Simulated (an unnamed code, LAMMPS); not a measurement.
# Site preference of Si in place of Ge in amorphous Ge (66 atoms)

At which site of amorphous Ge (66 atoms) does Si in place of Ge cost least, and what about the site decides it?

Program: the unnamed code. Level of theory: Kohn-Sham DFT, PBE, PAW (set soft_1), plane waves. Results are calculated unless marked as measured.

**1. The structure**

The cell holds 66 atoms: 66 Ge. Cell: a = 11.531 Å, b = 11.531 Å, c = 11.531 Å, α = 90.0°, β = 90.0°, γ = 90.0°. 66 atoms (66 Ge) placed at random at 5.19 g/cm³, melted at 3500 K for 10 ps at fixed volume with the Tersoff potential (Tersoff, Phys. Rev. B 39, 5566 (1989)). Quenched from 3500 K to 300 K at 5 K/ps and fixed volume, held 5 ps, then minimised at fixed cell.

Limits known from the start: The quench rate of 5 K/ps far exceeds what a furnace or splat quench reaches, so expect more defects and frozen-in strain than in a real sample. The network of bonds at the start is that of the classical potential that made the cell, and needn't be the one that DFT or experiment would give. Sampling is at Γ alone, for a cell whose shortest periodic width is 12 Å.

**2. Single point at the start**

The forces at the start show how far the geometry lies from a minimum of this functional.

The input, input.yaml:

```yaml
crystal:
  lattice:
    - [11.5315, 0.0, 0.0]
    - [0.0, 11.5315, 0.0]
    - [0.0, 0.0, 11.5315]
  atoms:
    - { symbol: Ge, position: [0.56989, 0.10281, 0.22008] }
    - { symbol: Ge, position: [0.48288, 0.77421, 0.50405] }
    - { symbol: Ge, position: [0.99326, 0.98132, 0.31003] }
    - { symbol: Ge, position: [0.05681, 0.27724, 0.9476] }
    - { symbol: Ge, position: [0.0491, 0.6974, 0.20675] }
    - { symbol: Ge, position: [0.30438, 0.8457, 0.41904] }
    - { symbol: Ge, position: [0.73439, 0.95934, 0.89046] }
    - { symbol: Ge, position: [0.10712, 0.34612, 0.14958] }
    - { symbol: Ge, position: [0.14028, 0.60774, 0.89764] }
    - { symbol: Ge, position: [0.25818, 0.73863, 0.77834] }
    - { symbol: Ge, position: [0.74766, 0.25297, 0.75926] }
    - { symbol: Ge, position: [0.41606, 0.16206, 0.82748] }
    - { symbol: Ge, position: [0.16168, 0.55084, 0.10336] }
    - { symbol: Ge, position: [0.95768, 0.94592, 0.81362] }
    - { symbol: Ge, position: [0.44246, 0.77248, 0.10059] }
    - { symbol: Ge, position: [0.11451, 0.89432, 0.15177] }
    - { symbol: Ge, position: [0.11654, 0.1145, 0.42058] }
    - { symbol: Ge, position: [0.35834, 0.35924, 0.39847] }
    - { symbol: Ge, position: [0.3006, 0.04749, 0.96571] }
    - { symbol: Ge, position: [0.41125, 0.08595, 0.62947] }
    - { symbol: Ge, position: [0.77898, 0.9096, 0.08824] }
    - { symbol: Ge, position: [0.73783, 0.00311, 0.53683] }
    - { symbol: Ge, position: [0.65273, 0.77356, 0.36809] }
    - { symbol: Ge, position: [0.46391, 0.40537, 0.05422] }
    - { symbol: Ge, position: [0.87084, 0.10344, 0.67024] }
    - { symbol: Ge, position: [0.00011, 0.737, 0.52865] }
    - { symbol: Ge, position: [0.07117, 0.04919, 0.97168] }
    - { symbol: Ge, position: [0.65379, 0.56695, 0.32852] }
    - { symbol: Ge, position: [0.56002, 0.59962, 0.02564] }
    - { symbol: Ge, position: [0.87325, 0.72001, 0.09043] }
    - { symbol: Ge, position: [0.85204, 0.85782, 0.42657] }
    - { symbol: Ge, position: [0.50066, 0.49699, 0.72879] }
    - { symbol: Ge, position: [0.16897, 0.67886, 0.39487] }
    - { symbol: Ge, position: [0.38639, 0.85418, 0.90924] }
    - { symbol: Ge, position: [0.91486, 0.55431, 0.60231] }
    - { symbol: Ge, position: [0.1095, 0.85925, 0.67394] }
    - { symbol: Ge, position: [0.75965, 0.46273, 0.48168] }
    - { symbol: Ge, position: [0.6228, 0.14557, 0.8861] }
    - { symbol: Ge, position: [0.66109, 0.15614, 0.40663] }
    - { symbol: Ge, position: [0.83617, 0.28373, 0.4004] }
    - { symbol: Ge, position: [0.23426, 0.2323, 0.28313] }
    - { symbol: Ge, position: [0.83599, 0.57304, 0.79933] }
    - { symbol: Ge, position: [0.91439, 0.07257, 0.13602] }
    - { symbol: Ge, position: [0.73523, 0.56709, 0.13499] }
    - { symbol: Ge, position: [0.35993, 0.10049, 0.17322] }
    - { symbol: Ge, position: [0.31225, 0.90214, 0.21722] }
    - { symbol: Ge, position: [0.6297, 0.62953, 0.82816] }
    - { symbol: Ge, position: [0.99007, 0.23039, 0.53996] }
    - { symbol: Ge, position: [0.61084, 0.24936, 0.06771] }
    - { symbol: Ge, position: [0.86614, 0.37404, 0.88508] }
    - { symbol: Ge, position: [0.62797, 0.36845, 0.62207] }
    - { symbol: Ge, position: [0.95361, 0.71865, 0.89362] }
    - { symbol: Ge, position: [0.37247, 0.62748, 0.6271] }
    - { symbol: Ge, position: [0.91036, 0.27718, 0.20268] }
    - { symbol: Ge, position: [0.08073, 0.41396, 0.61921] }
    - { symbol: Ge, position: [0.46038, 0.48284, 0.26311] }
    - { symbol: Ge, position: [0.24074, 0.50418, 0.50727] }
    - { symbol: Ge, position: [0.49774, 0.2431, 0.51261] }
    - { symbol: Ge, position: [0.58071, 0.83847, 0.81181] }
    - { symbol: Ge, position: [0.78073, 0.37208, 0.07589] }
    - { symbol: Ge, position: [0.5567, 0.92806, 0.62375] }
    - { symbol: Ge, position: [0.60164, 0.88948, 0.19658] }
    - { symbol: Ge, position: [0.37674, 0.37163, 0.85257] }
    - { symbol: Ge, position: [0.16586, 0.40902, 0.81942] }
    - { symbol: Ge, position: [0.23036, 0.99419, 0.55091] }
    - { symbol: Ge, position: [0.3199, 0.63348, 0.22138] }
kpoints:
  mp_grid: { grid: [1, 1, 1] }
hamiltonian:
  xc: pbe
  pseudopotentials: { kind: paw, paw: { folder: soft_1 } }
scf:
  occupations: { method: gaussian, width: 0.05 }
output:
  forces: true
```

On the command line:

```console
$ dft run input.yaml --threads 4 --pin off --max-ram 15872MiB --backend cpu --events-out ev --progress --plain --runs-dir out
```

Numbers of over 12 decimals in the logs are rounded to 6 here.

Log:

```text
Engine: dft, aarch64-unknown-linux-gnu
Pseudopotentials: kind: paw
Pseudopotential: Ge, paw, valence charge 14, recommended cutoff 420 eV (normal), soft_1/Ge.paw
[... 5 lines on functional and potentials left out ...]
Crystal: 66 atoms, lattice volume = 1533.407 Å³
Basis set: ecut = 420 eV, 30047 PW (Γ), exchange–correlation on 160×160×160 points (8 copies of the dense FFT grid, shifted against one another)
Bands: 528, of which v1, the nominal top of the filled ones, is band 462 counted from 1 (461 counted from 0)
Symmetry: 1 space group operations
Space group: P1 (ITA 1), of the structure as read, at distance tolerance 1.2e-4 Å
k-points: 1
[... 3 lines on functional and potentials left out ...]
Initial density: superposition of atomic densities (chi_scale 0.1, normalization cell)
Initial wavefunctions: pseudopotential atomic-orbital guess
Functional: x = pbe(κ = 0.804, μ = 0.219515), c = pbe(β = 0.066725)
SCF iter   1: F=—  HF=-283458.397929 eV  |F-HF|=—  |Δ(HF+E_count)|=         —  Δρ=3.29e-2  dr2=1.63e1  ethr=3.10e-3  ⟨swp⟩=6.0  Hψ=1900  notcnv=0
preconditioner: auto → LDOS  [insulator: Δε(μ)=0.086 eV  Ē_g=21.447 eV  σ=0.050 eV  W_gap=0.77  n_scr=436 (ndim 8)  ℏωp=28.8 eV  f_vac=0.037  D(μ)=21.65/eV (n_scr^D=92)  ε∞_Penn≈2.8  β→1.0]
SCF iter   2: F=—  HF=-283457.118718 eV  |F-HF|=—  |Δ(HF+E_count)|=    1.28e0  Δρ=8.33e-3  dr2=2.93e0  ethr=1.76e-3  ⟨swp⟩=3.0  Hψ=733  notcnv=0  defer=59
SCF iter   3: F=—  HF=-283456.811381 eV  |F-HF|=—  |Δ(HF+E_count)|=   3.07e-1  Δρ=4.69e-3  dr2=1.10e0  ethr=3.17e-4  ⟨swp⟩=3.0  Hψ=944  notcnv=0  defer=59
SCF iter   4: F=—  HF=-283456.575184 eV  |F-HF|=—  |Δ(HF+E_count)|=   2.36e-1  Δρ=1.80e-3  dr2=1.34e-1  ethr=1.19e-4  ⟨swp⟩=2.0  Hψ=589  notcnv=0  defer=59
SCF iter   5: F=—  HF=-283456.553251 eV  |F-HF|=—  |Δ(HF+E_count)|=   2.19e-2  Δρ=7.10e-4  dr2=2.28e-2  ethr=1.45e-5  ⟨swp⟩=2.0  Hψ=605  notcnv=0  defer=59
SCF iter   6: F=—  HF=-283456.550432 eV  |F-HF|=—  |Δ(HF+E_count)|=   2.82e-3  Δρ=3.80e-4  dr2=6.32e-3  ethr=2.46e-6  ⟨swp⟩=2.0  Hψ=880  notcnv=0  defer=59
SCF iter   7: F=—  HF=-283456.549883 eV  |F-HF|=—  |Δ(HF+E_count)|=   5.49e-4  Δρ=2.60e-4  dr2=3.14e-3  ethr=6.84e-7  ⟨swp⟩=2.0  Hψ=571  notcnv=0  defer=59
SCF iter   8: F=—  HF=-283456.549499 eV  |F-HF|=—  |Δ(HF+E_count)|=   3.84e-4  Δρ=1.60e-4  dr2=1.19e-3  ethr=3.40e-7  ⟨swp⟩=2.0  Hψ=857  notcnv=0  defer=59
SCF iter   9: F=—  HF=-283456.549312 eV  |F-HF|=—  |Δ(HF+E_count)|=   1.87e-4  Δρ=7.85e-5  dr2=3.15e-4  ethr=1.29e-7  ⟨swp⟩=2.0  Hψ=927  notcnv=0  defer=59
SCF iter  10: F=—  HF=-283456.549271 eV  |F-HF|=—  |Δ(HF+E_count)|=   4.10e-5  Δρ=3.82e-5  dr2=7.80e-5  ethr=3.41e-8  ⟨swp⟩=2.0  Hψ=579  notcnv=0  defer=59
SCF iter  11: F=—  HF=-283456.549213 eV  |F-HF|=—  |Δ(HF+E_count)|=   5.79e-5  Δρ=2.19e-5  dr2=2.62e-5  ethr=8.45e-9  ⟨swp⟩=3.0  Hψ=990  notcnv=0  defer=59
SCF iter  12: F=—  HF=-283456.549211 eV  |F-HF|=—  |Δ(HF+E_count)|=   1.76e-6  Δρ=1.28e-5  dr2=8.14e-6  ethr=2.84e-9  ⟨swp⟩=2.0  Hψ=854  notcnv=0  defer=59
SCF iter  13: F=—  HF=-283456.549210 eV  |F-HF|=—  |Δ(HF+E_count)|=   1.13e-6  Δρ=6.07e-6  dr2=1.87e-6  ethr=8.81e-10  ⟨swp⟩=2.0  Hψ=859  notcnv=0  defer=59
SCF iter  14: F=—  HF=-283456.549210 eV  |F-HF|=—  |Δ(HF+E_count)|=   1.30e-7  Δρ=3.45e-6  dr2=6.46e-7  ethr=2.02e-10  ⟨swp⟩=2.0  Hψ=808  notcnv=0  defer=59
SCF iter  15: F=—  HF=-283456.549210 eV  |F-HF|=—  |Δ(HF+E_count)|=   5.86e-8  Δρ=1.88e-6  dr2=1.75e-7  ethr=6.99e-11  ⟨swp⟩=2.0  Hψ=868  notcnv=0  defer=59
SCF iter  16: F=-283456.549210 eV  HF=-283456.549210 eV  |F-HF|=2.63e-8  |Δ(HF+E_count)|=   1.55e-8  Δρ=8.39e-7  dr2=3.73e-8  ethr=1.08e-11  ⟨swp⟩=4.0  Hψ=1445  notcnv=0
SCF 1 converged in 16 iterations: F = -283456.549210 eV  dr2 = 3.73e-8
  greatest PAW one-centre occupation: 0.998 electrons in one spin orbital (limit 2), on the Ge atom at site 26 (counted from 0), in its partial waves of l = 2
SCF converged after 16 iterations
Free energy (F): -283456.549210 eV
Harris-Foulkes:  -283456.549210 eV  (|F-HF|=2.63e-8)
Internal energy: -283456.504594 eV  (E = F + TS)
E sigma→0 (E₀):  -283456.526902 eV
Entropy (-TS):   -0.044616 eV (-0.676 meV/atom)
Fermi energy:    7.869828 eV
--- Per-component energies (eV) ---
  E_band       = -10162.119331
  E_kinetic    = 6118.394708
  E_local      = -153160.894848  (includes V_loc(G=0)·N_el)
  E_nonlocal   = 14328.518014
  E_hartree    = 72998.311073
  E_xc         = -4729.645975
  E_vxc        = -4295.146623  (∫ρ·V_xc dr)
  E_paw        = -132830.209098  (= ΣΔE_a)
  E_vpaw       = -19149.623150  (= ΣTr[D̂ρ^β])
  E_aug_tail   = 0.001040  (compensation charges beyond the density's cutoff)
  E_ewald      = -86180.979509
  E_smearing   = -0.044616  (= −TS)
  E_closure    = -0.000000  (closes the sum)
  Σ components = -283456.549210   (vs F -283456.549210, Δ=0.00e0)
--- Forces (eV/Å), atoms counted from 1 ---
  atom   1  Ge     0.02857593    -0.07192440     0.09657576
  atom   2  Ge    -0.12058241    -0.29398146     0.07157915
  atom   3  Ge    -0.01899976    -0.23276345    -0.06454801
  atom   4  Ge     0.13669426    -0.22429135    -0.17274592
  atom   5  Ge     0.12546637     0.11766702    -0.09607298
  atom   6  Ge     0.04222477     0.08385657    -0.13905587
  atom   7  Ge    -0.16033815    -0.04925837    -0.04350679
  atom   8  Ge    -0.32683319    -0.18906409    -0.08654338
  atom   9  Ge    -0.11182420    -0.44988379    -0.11255553
  atom  10  Ge     0.22459971     0.09483697    -0.10642682
  atom  11  Ge    -0.02198884     0.23590549    -0.24476708
  atom  12  Ge    -0.00540550     0.14731716     0.06193307
  atom  13  Ge     0.02683193     0.16952398    -0.03086341
  atom  14  Ge    -0.08680466    -0.29442365     0.05907261
[...]
atom  65  Ge     0.06401146     0.13996809     0.16151854
  atom  66  Ge     0.20368698    -0.03493980     0.04965125
  max |Σ_I F_I| component: 1.73e-5 eV/Å
```

It took 34 s on 4 threads of Arm Neoverse V2, shared host; peak memory 2.2 GiB.

The r.m.s. force at the start is 0.21 eV/Å.

**3. Relaxation**

With the cell held, the atoms are moved downhill towards a nearby minimum.

The input, input.yaml:

```yaml
crystal:
  lattice:
    - [11.5315, 0.0, 0.0]
    - [0.0, 11.5315, 0.0]
    - [0.0, 0.0, 11.5315]
  atoms:
    [... the 66 atom lines of step 2 ...]
kpoints:
  mp_grid: { grid: [1, 1, 1] }
hamiltonian:
  xc: pbe
  pseudopotentials: { kind: paw, paw: { folder: soft_1 } }
scf:
  occupations: { method: gaussian, width: 0.05 }
output:
  forces: true
relax:
  f_tol: 0.05
  max_steps: 120
```

Log:

```text
[...]
Crystal: 66 atoms, lattice volume = 1533.407 Å³
Basis set: ecut = 420 eV, 30047 PW (Γ), exchange–correlation on 160×160×160 points (8 copies of the dense FFT grid, shifted against one another)
Bands: 555, of which v1, the nominal top of the filled ones, is band 462 counted from 1 (461 counted from 0)
Symmetry: 1 space group operations
[...]
k-points: 1
[...]
SCF iter   1: F=—  HF=-283458.396512 eV  |F-HF|=—  |Δ(HF+E_count)|=         —  Δρ=3.29e-2  dr2=1.63e1  ethr=3.10e-3  ⟨swp⟩=6.0  Hψ=1982  notcnv=0
[...]
SCF iter  10: F=—  HF=-283456.549220 eV  |F-HF|=—  |Δ(HF+E_count)|=   3.82e-5  Δρ=3.82e-5  dr2=7.83e-5  ethr=3.41e-8  ⟨swp⟩=2.0  Hψ=579  notcnv=0  defer=86
SCF iter  11: F=-283456.549192 eV  HF=-283456.549213 eV  |F-HF|=2.12e-5  |Δ(HF+E_count)|=   7.44e-6  Δρ=2.19e-5  dr2=2.64e-5  ethr=6.76e-9  ⟨swp⟩=3.0  Hψ=1484  notcnv=0
SCF 1 converged in 11 iterations: F = -283456.549192 eV  dr2 = 2.64e-5
[...]
relax step   1: F+E_penalty+E_count = -283456.54919180 eV  Δ(F+E_penalty+E_count) = +0.000e0 eV  max|allowed force component| = 5.672e-1 eV/Å  Δτ_max = 0.0000 Å  (11 SCF iters, dr2 threshold 6.25e-5 eV, accepted)
[...]
relax step   2: F+E_penalty+E_count = -283457.24766909 eV  Δ(F+E_penalty+E_count) = -6.985e-1 eV  max|allowed force component| = 3.280e-1 eV/Å  Δτ_max = 0.1942 Å  (8 SCF iters, dr2 threshold 2.01e-5 eV, accepted)
[...]
relax step   3: F+E_penalty+E_count = -283457.44029309 eV  Δ(F+E_penalty+E_count) = -1.926e-1 eV  max|allowed force component| = 1.607e-1 eV/Å  Δτ_max = 0.2000 Å  (8 SCF iters, dr2 threshold 6.72e-6 eV, accepted)
relax step   4: F+E_penalty+E_count = -283457.48419591 eV  Δ(F+E_penalty+E_count) = -4.390e-2 eV  max|allowed force component| = 9.170e-2 eV/Å  Δτ_max = 0.0606 Å  (7 SCF iters, dr2 threshold 6.21e-6 eV, accepted)
relax step   5: F+E_penalty+E_count = -283457.50531833 eV  Δ(F+E_penalty+E_count) = -2.112e-2 eV  max|allowed force component| = 7.093e-2 eV/Å  Δτ_max = 0.0637 Å  (10 SCF iters, accepted)
relax step   6: F+E_penalty+E_count = -283457.51535528 eV  Δ(F+E_penalty+E_count) = -1.004e-2 eV  max|allowed force component| = 6.568e-2 eV/Å  Δτ_max = 0.0515 Å  (10 SCF iters, accepted)
relax step   7: F+E_penalty+E_count = -283457.52438446 eV  Δ(F+E_penalty+E_count) = -9.029e-3 eV  max|allowed force component| = 4.846e-2 eV/Å  Δτ_max = 0.0699 Å  (7 SCF iters, dr2 threshold 2.58e-6 eV, accepted)
relax step   8: F+E_penalty+E_count = -283457.52438552 eV  Δ(F+E_penalty+E_count) = -1.063e-6 eV  max|allowed force component| = 4.853e-2 eV/Å  Δτ_max = 0.0000 Å  (5 SCF iters, accepted)
relax step   9: F+E_penalty+E_count = -283457.53081752 eV  Δ(F+E_penalty+E_count) = -6.432e-3 eV  max|allowed force component| = 4.128e-2 eV/Å  Δτ_max = 0.0679 Å  (10 SCF iters, accepted)
[...]
relax step  10: F+E_penalty+E_count = -283457.53485757 eV  Δ(F+E_penalty+E_count) = -4.040e-3 eV  max|allowed force component| = 3.636e-2 eV/Å  Δτ_max = 0.0534 Å  (10 SCF iters, accepted)
SCF converged after 10 iterations
Free energy (F): -283457.534858 eV
[...]
Internal energy: -283457.534839 eV  (E = F + TS)
E sigma→0 (E₀):  -283457.534848 eV
Entropy (-TS):   -0.000019 eV (-0.000 meV/atom)
Fermi energy:    7.855202 eV
[...]
Σ components = -283457.534858   (vs F -283457.534858, Δ=0.00e0)
--- Forces (eV/Å), atoms counted from 1 ---
  atom   1  Ge    -0.00962248    -0.01309904    -0.00115020
  atom   2  Ge    -0.00581552     0.00781153    -0.01899028
  atom   3  Ge     0.00280251    -0.01557476    -0.00368721
  atom   4  Ge     0.00491917     0.00765160    -0.01459282
[...]
atom  66  Ge     0.01088251    -0.00218236    -0.01480662
  max |Σ_I F_I| component: 1.81e-5 eV/Å
--- Relaxed structure (10 steps of the walk, 10 accepted, 0 SCFs on fresh bases) ---
  F+E_penalty+E_count = -283457.53485757 eV   max|allowed force component| = 3.636e-2 eV/Å
  atoms:
    - { symbol: Ge, position: [0.563811, 0.102648, 0.220781] }
    - { symbol: Ge, position: [0.479403, 0.771464, 0.507426] }
    - { symbol: Ge, position: [1.013659, 0.949853, 0.302103] }
    - { symbol: Ge, position: [0.057907, 0.276814, 0.940141] }
[...]
- { symbol: Ge, position: [0.340521, 0.660145, 0.212656] }
```

Run time: 2.9 min. Hardware: 4 threads; peak memory 2.3 GiB; 11 min of CPU time.

The relaxation converged after 10 steps, 0.986 eV below its start, with a largest force component of 0.036 eV/Å.

**4. Single point at the relaxed geometry**

One more single point at the end of the walk gives the fuller output and checks the residual forces.

The input, input.yaml:

```yaml
crystal:
  lattice:
    - [11.5315, 0.0, 0.0]
    - [0.0, 11.5315, 0.0]
    - [0.0, 0.0, 11.5315]
  atoms:
    - { symbol: Ge, position: [0.56381, 0.10265, 0.22078] }
    - { symbol: Ge, position: [0.4794, 0.77146, 0.50743] }
    - { symbol: Ge, position: [0.01366, 0.94985, 0.3021] }
    - { symbol: Ge, position: [0.05791, 0.27681, 0.94014] }
    - { symbol: Ge, position: [0.05872, 0.67581, 0.20819] }
    - { symbol: Ge, position: [0.29244, 0.83105, 0.42698] }
    [... 54 atom lines left out ...]
    - { symbol: Ge, position: [0.55157, 0.93379, 0.62491] }
    - { symbol: Ge, position: [0.60392, 0.89417, 0.19876] }
    - { symbol: Ge, position: [0.37438, 0.38146, 0.85532] }
    - { symbol: Ge, position: [0.16371, 0.40954, 0.81085] }
    - { symbol: Ge, position: [0.22967, 0.99584, 0.55203] }
    - { symbol: Ge, position: [0.34052, 0.66015, 0.21266] }
kpoints:
  mp_grid: { grid: [1, 1, 1] }
hamiltonian:
  xc: pbe
  pseudopotentials: { kind: paw, paw: { folder: soft_1 } }
scf:
  occupations: { method: gaussian, width: 0.05 }
output:
  forces: true
  stress: true
  populations: intrinsic
  dos:
    method: { smearing: { sigma: 0.1 } }
    de: 0.1
    projected: { site_lists: { Ge: [Ge] } }
  eigenvalues: true
  write_density: true
  write_potential: true
  volumetric_format: npy
```

Log:

```text
[...]
Crystal: 66 atoms, lattice volume = 1533.407 Å³
Basis set: ecut = 420 eV, 30047 PW (Γ), exchange–correlation on 160×160×160 points (8 copies of the dense FFT grid, shifted against one another)
Bands: 555, of which v1, the nominal top of the filled ones, is band 462 counted from 1 (461 counted from 0)
Symmetry: 1 space group operations
[...]
k-points: 1
[...]
SCF iter   1: F=—  HF=-283459.412550 eV  |F-HF|=—  |Δ(HF+E_count)|=         —  Δρ=3.27e-2  dr2=1.59e1  ethr=3.10e-3  ⟨swp⟩=6.0  Hψ=2001  notcnv=0
[...]
SCF iter  15: F=-283457.534848 eV  HF=-283457.534848 eV  |F-HF|=3.06e-8  |Δ(HF+E_count)|=   6.93e-8  Δρ=8.79e-7  dr2=6.65e-8  ethr=1.08e-11  ⟨swp⟩=13.0  Hψ=3715  notcnv=0
SCF 1 converged in 15 iterations: F = -283457.534848 eV  dr2 = 6.65e-8
[...]
SCF converged after 15 iterations
Free energy (F): -283457.534848 eV
[...]
Internal energy: -283457.534829 eV  (E = F + TS)
E sigma→0 (E₀):  -283457.534838 eV
Entropy (-TS):   -0.000019 eV (-0.000 meV/atom)
Fermi energy:    7.855200 eV
[...]
--- Forces (eV/Å), atoms counted from 1 ---
  atom   1  Ge    -0.00917619    -0.01315671    -0.00099733
  atom   2  Ge    -0.00531813     0.00860353    -0.01916051
  atom   3  Ge     0.00276228    -0.01517262    -0.00352493
  atom   4  Ge     0.00449234     0.00839794    -0.01471377
  atom   5  Ge    -0.02209622     0.00731727    -0.02449439
  atom   6  Ge     0.02330244     0.02124292     0.02680060
  atom   7  Ge    -0.00313827    -0.01023349    -0.00683745
  atom   8  Ge     0.00166433     0.01435844     0.00936127
  atom   9  Ge     0.00527114    -0.00213102    -0.00013066
  atom  10  Ge    -0.01505776     0.00446038    -0.00767358
  atom  11  Ge    -0.00572524     0.00576723     0.00880334
  atom  12  Ge     0.00331140     0.00047555    -0.00540468
  atom  13  Ge     0.00856211     0.01086980    -0.00764956
  atom  14  Ge     0.03384150     0.00091433     0.00459080
[...]
atom  65  Ge    -0.00140038    -0.01471727     0.00626303
  atom  66  Ge     0.01093878    -0.00197189    -0.01497701
  max |Σ_I F_I| component: 2.61e-5 eV/Å
--- Stress (GPa, compression-positive) ---
        2.406365      -0.256712      -0.377898
       -0.256712       2.250813       0.131756
       -0.377898       0.131756       3.678238
  P = ⅓ Tr σ = 2.7785 GPa (27.785 kbar)
--- Band table (eV) ---
[...]
--- intrinsic populations: 66 sites ---
  site symbol       q [e]
     0     Ge     13.9813
     1     Ge     14.0416
     2     Ge     14.0230
[...]
65     Ge     13.9311
  spilling = -0.000000 (of n_electrons = 924.000000)
```

Wall time 40 s (4 threads); peak memory 2.3 GiB; 2.6 min of CPU time.

Numbers from this run:

```yaml
free_energy: -283457.5348 eV
free_energy_per_atom: -4294.8111 eV/atom
scf_cycles: 15
pressure: 2.778 GPa
r_m_s_force_component: 0.01004 eV/Å
longest_force: 0.04359 eV/Å
fermi_energy: 7.855 eV
spacing_of_highest_filled_and_lowest_empty_level: 0.2829 eV
```

[end of part 1 of 2]

[Logs are printed without paths, hosts, clocks, repeated set-up lines and the standing remarks that a program may print on its own settings, such as how far it seeks lower states.]

[Hosts, paths, dates, database ids (printed as entryN), source tags and the programs' standing remarks are cut or masked in the printed files.]
